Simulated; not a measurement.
**TiS (model structure): what the settings do to the optical spectrum**

Settings are changed, step by step, from a base run on TiS (model structure). The cell was made here by substitution or stacking, whether or not such a phase is known.

Main program and level: unnamed code; DFT, PBE, plane-wave PAW, default files, scalar-relativistic, independent-particle optical response without local fields.

Report form: the programs' logs are mostly left out.

### Step 1. The structure

The cell holds 4 atoms: 2 Ti and 2 S. Its edges and angles: a = 4.670 Å, b = 4.296 Å, c = 30.104 Å, α = 90.0°, β = 90.0°, γ = 90.0°. All Sn replaced by Ti in a single layer of SnS. Vacuum lies along c. The height across the vacuum is the one that the program set for its solve, not the one typed.

### Step 2. Relaxation

The structure was built or cut out here, so it is relaxed before any spectrum is computed.

This step: DFT, PBE, plane-wave PAW, default files, scalar-relativistic, relaxation.

Contents of input.yaml:

```yaml
crystal:
  lattice:
    - [4.66970738, 0.0, 0.0]
    - [0.0, 4.2958291, 0.0]
    - [0.0, 0.0, 18.92544]
  atoms:
    - { symbol: Ti, position: [0.0, 0.0, 0.58327526] }
    - { symbol: Ti, position: [0.5, 0.5, 0.41672474] }
    - { symbol: S, position: [0.0991, 0.0, 0.43572629] }
    - { symbol: S, position: [0.5991, 0.5, 0.56427371] }
  periodic: [true, true, false]
kpoints:
  mp_grid: { grid: [6, 6, 1] }
scf:
  occupations: { method: fermi_dirac, width: 0.05 }
hamiltonian:
  xc: pbe
  pseudopotentials: { kind: paw }
output:
  forces: true
  stress: true
relax:
  f_tol: 0.02
  max_steps: 50
  cell: {}
```

Run with:

```sh
$ dft run input.yaml --threads 4 --pin off --max-ram 8192MiB --backend cpu --events-out ev --progress --plain --runs-dir out
```

It took 85 s on 4 threads of Arm Neoverse V2, shared host; peak memory 0.9 GiB; 5.4 min of CPU time.

With the open boundary the program solves in a cell lengthened to 30.1 Å along the normal; volumes below are of that cell.

Step by step:

```csv
step,energy less that of the first step (eV),largest force component (eV/Å),volume (Å³)
1,0.0000,2.5761,603.90
2,-1.5171,2.3752,586.08
3,-2.8847,1.7469,568.91
4,-3.9633,1.0779,547.12
5,-4.6862,0.7560,527.14
6,-5.1426,0.3417,506.96
7,-5.4554,0.1575,475.31
8,-5.5734,0.2942,442.23
9,-5.6785,0.3742,421.79
10,-6.2065,1.2635,392.35
11,-7.1767,1.1518,367.19
12,-7.9265,0.8387,334.10
13,-8.1384,0.0908,335.11
14,-8.1547,0.1233,330.49
15,-8.1611,0.0661,328.99
16,-8.1604,0.1341,327.41
17,-8.1621,0.0432,328.66
18,-8.1623,0.0016,328.17
19*,-8.1589,0.0015,328.17
```

Relaxation steps marked * repeat the geometry before them on a plane-wave basis chosen anew for their cell, so energy and pressure can jump there. Relaxation step 16 was tried and not accepted.

The run keeps the 4 symmetry operations that it works with, so distortions that break them were not tested.

```csv
cell as run,before,after,change
a (Å),4.670,3.302,-29.3 %
b (Å),4.296,3.302,-23.1 %
```

The atoms that moved most (Å, along periodic axes as changes of fractional coordinates times the final cell, across vacuum about the mean position):

```csv
atom,dx,dy,dz,length
Ti1,0.164,0.000,-0.731,0.749
Ti2,0.164,0.000,0.731,0.749
S4,-0.164,0.000,0.462,0.490
S3,-0.164,0.000,-0.462,0.490
```

The relaxation ends with a largest force component of 0.0015 eV/Å.

### Step 3. Spectrum

The spectrum is a sum over vertical transitions between filled and empty bands at the fixed density, so many empty bands are needed.

This step: DFT, PBE, plane-wave PAW, default files, scalar-relativistic, independent-particle optical response without local fields.

Contents of input.yaml:

```yaml
crystal:
  lattice:
    - [3.3017362662, 0.0, 0.0]
    - [0.0, 3.3016203402, 0.0]
    - [0.0, 0.0, 18.36]
  atoms:
    - { symbol: Ti, position: [0.0495492665, 0.0, 0.546047642] }
    - { symbol: Ti, position: [0.5495492665, 0.5, 0.453952358] }
    - { symbol: S, position: [0.0495507335, 0.0, 0.4086092714] }
    - { symbol: S, position: [0.5495507335, 0.5, 0.5913907286] }
kpoints:
  mp_grid: { grid: [11, 11, 1] }
scf:
  occupations: { method: fermi_dirac, width: 0.1 }
hamiltonian:
  xc: pbe
  pseudopotentials: { kind: paw }
output:
  optics:
    e_range: [0, 20]
    de: 0.05
    sigma: 0.1
    drude_damping: 0.1
    nscf_kmesh: { grid: [20, 20, 1] }
    bands: { spectra_wanted_up_to: 20 }
```

The job ended after 82 s (4 threads; peak memory 2.6 GiB).

Read-outs, printed or worked out from the files:

```
strongest absorbance peak                           : 5.519 eV
peak absorbance                                     : 18.30 %
bands summed                                        : 105
spectra valid up to                                 : 28.42 eV
program's estimate of the k-sum error in Im epsilon : 0.24 %
electrons in the f-sum                              : 25.12
```

The absorbance of the free sheet, E ∥ x or y has structure finer than the step of the table below, so its rows give means over 1 eV, whole bins alone (the curve runs from 0.3 to 20 eV). Peaks (eV: height): 1.4: 13.6, 5.5: 18.2, 7.0: 14.2, 8.4: 12.4, 10.8: 14.3, 13.8: 8.70, 15.4: 6.85.

Absorbance of the free sheet, E ∥ x or y against photon energy; means over each step:

```csv
photon energy (eV),"absorbance of the free sheet, E ∥ x or y (%)"
1,5.82
2,6.61
3,5.08
4,7.65
5,12.6
6,13.4
7,10.9
8,9.38
9,9.00
10,11.7
11,12.7
12,9.91
13,7.34
14,6.94
15,5.30
16,3.45
17,3.22
18,1.67
19,1.42
```

### Step 4. Line width, 0.3 eV

The broadening is typed; it stands in for lifetimes and for the finite mesh, and it sets peak heights.

Changes to input.yaml since step 3:

```diff
@@ -21,3 +21,3 @@
     de: 0.05
-    sigma: 0.1
+    sigma: 0.3
     drude_damping: 0.1
```

It took 81 s on 4 threads; peak memory 2.6 GiB.

This step gave:

- strongest absorbance peak: 5.576 eV
- peak absorbance: 15.91 %
- bands summed: 109
- spectra valid up to: 28.81 eV
- program's estimate of the k-sum error in Im epsilon: 0.06 %
- electrons in the f-sum: 25.20

The absorbance of the free sheet has structure finer than the step of the table below, so its rows give means over 1 eV, whole bins alone (the curve runs from 0.3 to 20 eV). Peaks (eV: height): base run 1.4: 13.6, 5.5: 18.2, 7.0: 14.2, 8.4: 12.4, 10.8: 14.3, 13.8: 8.70, 15.4: 6.85; line width, 0.3 eV 1.6: 10.6, 5.6: 15.9, 8.4: 10.7, 10.7: 13.7.

The runs together. The absorbance of the free sheet by photon energy; means over each step:

```csv
photon energy (eV),base run (%),"line width, 0.3 eV (%)"
1,5.82,5.88
2,6.61,6.89
3,5.08,5.13
4,7.65,7.76
5,12.6,12.5
6,13.4,13.5
7,10.9,10.9
8,9.38,9.26
9,9.00,9.19
10,11.7,11.6
11,12.7,12.6
12,9.91,9.92
13,7.34,7.55
14,6.94,6.81
15,5.30,5.21
16,3.45,3.63
17,3.22,3.15
18,1.67,1.73
19,1.42,1.41
```

The strongest peak goes from 5.52 to 5.58 eV, at about the same cost.

### Step 5. Another setting tried

In this try the input is made faulty on purpose, to show what that does.

Changes to input.yaml since step 4:

```diff
@@ -14,2 +14,3 @@
   occupations: { method: fermi_dirac, width: 0.1 }
+  max_iter: 60
 hamiltonian:
@@ -21,5 +22,6 @@
     de: 0.05
-    sigma: 0.3
+    sigma: 0.02
     drude_damping: 0.1
-    nscf_kmesh: { grid: [20, 20, 1] }
+    nscf_kmesh: { grid: [7, 7, 1] }
     bands: { spectra_wanted_up_to: 20 }
+    kdotp_interpolation: "off"
```

Run time: 13 s. Hardware: 4 threads; peak memory 0.65 GiB; 49 s of CPU time.

The run finished. A setting was moved off its sound value on purpose, so it serves as a test and not as the result.

The fault put into the input: a coarse mesh summed at its points with narrow lines (output.optics.kdotp_interpolation = "off", output.optics.nscf_kmesh.grid = [7, 7, 1] and output.optics.sigma = 0.02).

The cure is to go back to the base run's input.

The absorbance of the free sheet has structure finer than the step of the table below, so its rows give means over 0.5 eV, whole bins alone (the curve runs from 0.3 to 20 eV). Peaks (eV: height): sound run 1.45: 13.6, 5.50: 18.2, 6.95: 14.2, 8.45: 12.4, 10.80: 14.3, 13.75: 8.70, 15.40: 6.85; this run 1.40: 31.0, 5.40: 36.5, 5.55: 28.1, 6.95: 35.6, 10.20: 30.3, 10.65: 30.8, 12.30: 29.6.

The runs together. Table of absorbance of the free sheet by photon energy; means over each step:

```csv
photon energy (eV),sound run (%),this run (%)
1.0,4.19,1.74
1.5,11.0,10.4
2.0,6.20,7.72
2.5,3.33,2.37
3.0,5.06,5.00
3.5,7.40,6.47
4.0,7.01,3.42
4.5,9.79,11.6
5.0,11.9,10.9
5.5,16.0,14.7
6.0,13.5,13.6
6.5,10.9,9.60
7.0,12.1,11.2
7.5,7.91,6.19
8.0,8.89,9.30
8.5,10.7,9.59
9.0,8.86,5.92
9.5,8.86,8.08
10.0,12.0,14.9
10.5,13.6,10.6
11.0,12.7,10.5
11.5,10.9,12.6
12.0,9.76,8.07
12.5,9.12,10.6
13.0,7.26,6.87
13.5,7.13,6.39
14.0,6.95,6.40
14.5,5.73,4.27
15.0,4.76,4.89
15.5,5.19,5.48
16.0,3.15,2.89
16.5,3.51,2.78
17.0,3.21,3.95
17.5,2.44,2.28
18.0,1.66,1.77
18.5,1.32,0.840
19.0,1.43,1.22
19.5,1.41,1.67
```

### Step 6. Cutoff, 300 eV

The plane-wave cutoff bounds the basis of the wave functions.

input.yaml, the sections that differ from step 5:

```yaml
scf:
  occupations: { method: fermi_dirac, width: 0.1 }
basis:
  ecutwfc: 300
output:
  optics:
    e_range: [0, 20]
    de: 0.05
    sigma: 0.1
    drude_damping: 0.1
    nscf_kmesh: { grid: [20, 20, 1] }
    bands: { spectra_wanted_up_to: 20 }
# crystal, kpoints, hamiltonian: as in step 5
```

The job ended after 53 s (4 threads; peak memory 2.8 GiB).

Numbers from this step:

* strongest absorbance peak: 5.512 eV
* peak absorbance: 18.25 %
* bands summed: 105
* spectra valid up to: 28.44 eV
* program's estimate of the k-sum error in Im epsilon: 0.23 %
* electrons in the f-sum: 25.11

The absorbance of the free sheet has structure finer than the step of the table below, so its rows give means over 0.5 eV, whole bins alone (the curve runs from 0.3 to 20 eV). Peaks (eV: height): base run 1.45: 13.6, 5.50: 18.2, 6.95: 14.2, 8.45: 12.4, 10.80: 14.3, 13.75: 8.70, 15.40: 6.85; cutoff, 300 eV 1.45: 13.6, 5.50: 18.2, 6.90: 14.3, 8.45: 12.2, 8.95: 9.95, 10.80: 14.4, 13.75: 8.55.

The runs together. The absorbance of the free sheet by photon energy; means over each step:

```csv
photon energy (eV),base run (%),"cutoff, 300 eV (%)"
1.0,4.19,4.25
1.5,11.0,10.9
2.0,6.20,6.14
2.5,3.33,3.32
3.0,5.06,5.10
3.5,7.40,7.41
4.0,7.01,7.00
4.5,9.79,9.87
5.0,11.9,11.9
5.5,16.0,16.0
6.0,13.5,13.3
6.5,10.9,10.9
7.0,12.1,11.9
7.5,7.91,7.88
8.0,8.89,8.86
8.5,10.7,10.5
9.0,8.86,8.84
9.5,8.86,8.88
10.0,12.0,11.9
10.5,13.6,13.6
11.0,12.7,12.8
11.5,10.9,10.9
12.0,9.76,9.74
12.5,9.12,9.18
13.0,7.26,7.30
13.5,7.13,7.04
14.0,6.95,7.00
14.5,5.73,5.74
15.0,4.76,4.80
15.5,5.19,5.22
16.0,3.15,3.12
16.5,3.51,3.53
17.0,3.21,3.16
17.5,2.44,2.59
18.0,1.66,1.67
18.5,1.32,1.35
19.0,1.43,1.44
19.5,1.41,1.43
```

The strongest peak hardly moves (5.519 to 5.512 eV), in 64 % of the base run's time.

### Step 7. Sum at the mesh points, 19×19×1

Without k·p interpolation the sum runs over the mesh points alone, as most programs do it; it is cheaper and noisier.

Changes to input.yaml since step 6:

```diff
@@ -17,4 +17,2 @@
   pseudopotentials: { kind: paw }
-basis:
-  ecutwfc: 300
 output:
@@ -25,3 +23,4 @@
     drude_damping: 0.1
-    nscf_kmesh: { grid: [20, 20, 1] }
+    nscf_kmesh: { grid: [19, 19, 1] }
+    kdotp_interpolation: "off"
     bands: { spectra_wanted_up_to: 20 }
```

It took 43 s on 4 threads; peak memory 1.9 GiB; 2.8 min of CPU time.

Read-outs, printed or worked out from the files:

- spectra valid up to: 28.74 eV
- electrons in the f-sum: 25.16

The sum runs over mesh points 0.10 Å⁻¹ apart with no interpolation, so peaks are partly noise of the mesh, and the Drude plasma energy, a sum over the Fermi surface, isn't converged.

The absorbance of the free sheet has structure finer than the step of the table below, so its rows give means over 1 eV, whole bins alone (the curve runs from 0.3 to 20 eV). Peaks (eV: height): base run 1.4: 13.6, 5.5: 18.2, 7.0: 14.2, 8.4: 12.4, 10.8: 14.3, 13.8: 8.70, 15.4: 6.85; sum at the mesh points, 19×19×1 1.4: 14.2, 5.5: 18.9, 6.0: 14.9, 7.0: 14.4, 8.4: 13.4, 10.4: 14.5, 10.8: 15.5.

The runs together. Table of absorbance of the free sheet by photon energy; means over each step:

```csv
photon energy (eV),base run (%),"sum at the mesh points, 19×19×1 (%)"
1,5.82,5.89
2,6.61,6.56
3,5.08,5.10
4,7.65,7.52
5,12.6,12.7
6,13.4,13.4
7,10.9,10.9
8,9.38,9.41
9,9.00,8.95
10,11.7,11.8
11,12.7,12.8
12,9.91,9.73
13,7.34,7.36
14,6.94,6.86
15,5.30,5.37
16,3.45,3.43
17,3.22,3.21
18,1.67,1.68
19,1.42,1.43
```

### Step 8. Open boundary along the normal

Images of the sheet along the normal can still act on each other, so their distance or their coupling is changed.

Changes to input.yaml since step 7:

```diff
@@ -10,2 +10,3 @@
     - { symbol: S, position: [0.5495507335, 0.5, 0.5913907286] }
+  periodic: [true, true, false]
 kpoints:
@@ -23,4 +24,3 @@
     drude_damping: 0.1
-    nscf_kmesh: { grid: [19, 19, 1] }
-    kdotp_interpolation: "off"
+    nscf_kmesh: { grid: [20, 20, 1] }
     bands: { spectra_wanted_up_to: 20 }
```

Wall time 3.6 min (4 threads); peak memory 4.1 GiB; 13 min of CPU time.

This step gave:

| Property | Result |
| --- | --- |
| strongest absorbance peak | 5.514 eV |
| peak absorbance | 18.39 % |
| bands summed | 145 |
| spectra valid up to | 30.52 eV |
| program's estimate of the k-sum error in Im epsilon | 0.24 % |
| electrons in the f-sum | 25.26 |

The absorbance of the free sheet has structure finer than the step of the table below, so its rows give means over 0.5 eV, whole bins alone (the curve runs from 0.3 to 20 eV). Peaks (eV: height): base run 1.45: 13.6, 5.50: 18.2, 6.95: 14.2, 8.45: 12.4, 10.80: 14.3, 13.75: 8.70, 15.40: 6.85; open boundary along the normal 1.45: 13.6, 5.50: 18.4, 6.90: 14.1, 8.45: 12.3, 10.45: 14.6, 13.80: 8.20.

The runs together. Table of absorbance of the free sheet by photon energy; means over each step:

```csv
photon energy (eV),base run (%),open boundary along the normal (%)
1.0,4.19,4.19
1.5,11.0,11.0
2.0,6.20,6.20
2.5,3.33,3.33
3.0,5.06,5.06
3.5,7.40,7.40
4.0,7.01,7.01
4.5,9.79,9.77
5.0,11.9,11.9
5.5,16.0,16.1
6.0,13.5,13.4
6.5,10.9,10.9
7.0,12.1,12.1
7.5,7.91,7.66
8.0,8.89,9.19
8.5,10.7,10.6
9.0,8.86,8.93
9.5,8.86,9.10
10.0,12.0,11.4
10.5,13.6,13.9
11.0,12.7,12.6
11.5,10.9,11.2
12.0,9.76,9.80
12.5,9.12,9.13
13.0,7.26,7.36
13.5,7.13,6.70
14.0,6.95,6.88
14.5,5.73,6.11
15.0,4.76,4.70
15.5,5.19,5.11
16.0,3.15,3.35
16.5,3.51,3.33
17.0,3.21,3.13
17.5,2.44,2.52
18.0,1.66,1.63
18.5,1.32,1.56
19.0,1.43,1.38
19.5,1.41,1.12
```

The strongest peak hardly moves (5.519 to 5.514 eV), at 2.6 times the base run's time.

### Step 9. Results

```json
{"strongest absorbance peak": "5.52 eV", "peak absorbance": "18.3 %"}
```

**Reading.** In the base run the highest peak of the absorbance, the carriers’ rise at the lowest energies apart, is 18.3 % of normally incident light, at 5.52 eV (E ∥ x, up to 20 eV). The carriers' damping of 0.1 eV is typed, not computed; it shapes the response at the lowest energies. The run has no spin polarisation; magnetic order or correlation, untested here, could change the spectrum. In the base run the cell is 18.4 Å high, and the in-plane polarisability is (ε − 1) times that height over 4π; a run in another cell uses its own height. The Fermi-Dirac width of 0.1 eV acts as an electron temperature of 1200 K in the carriers' term.

[Logs are printed without paths, hosts, clocks, repeated set-up lines and the standing remarks that a program may print on its own settings, such as how far it seeks lower states.]

[Hosts, paths, dates, database ids (printed as entryN), source tags and the programs' standing remarks are cut or masked in the printed files.]
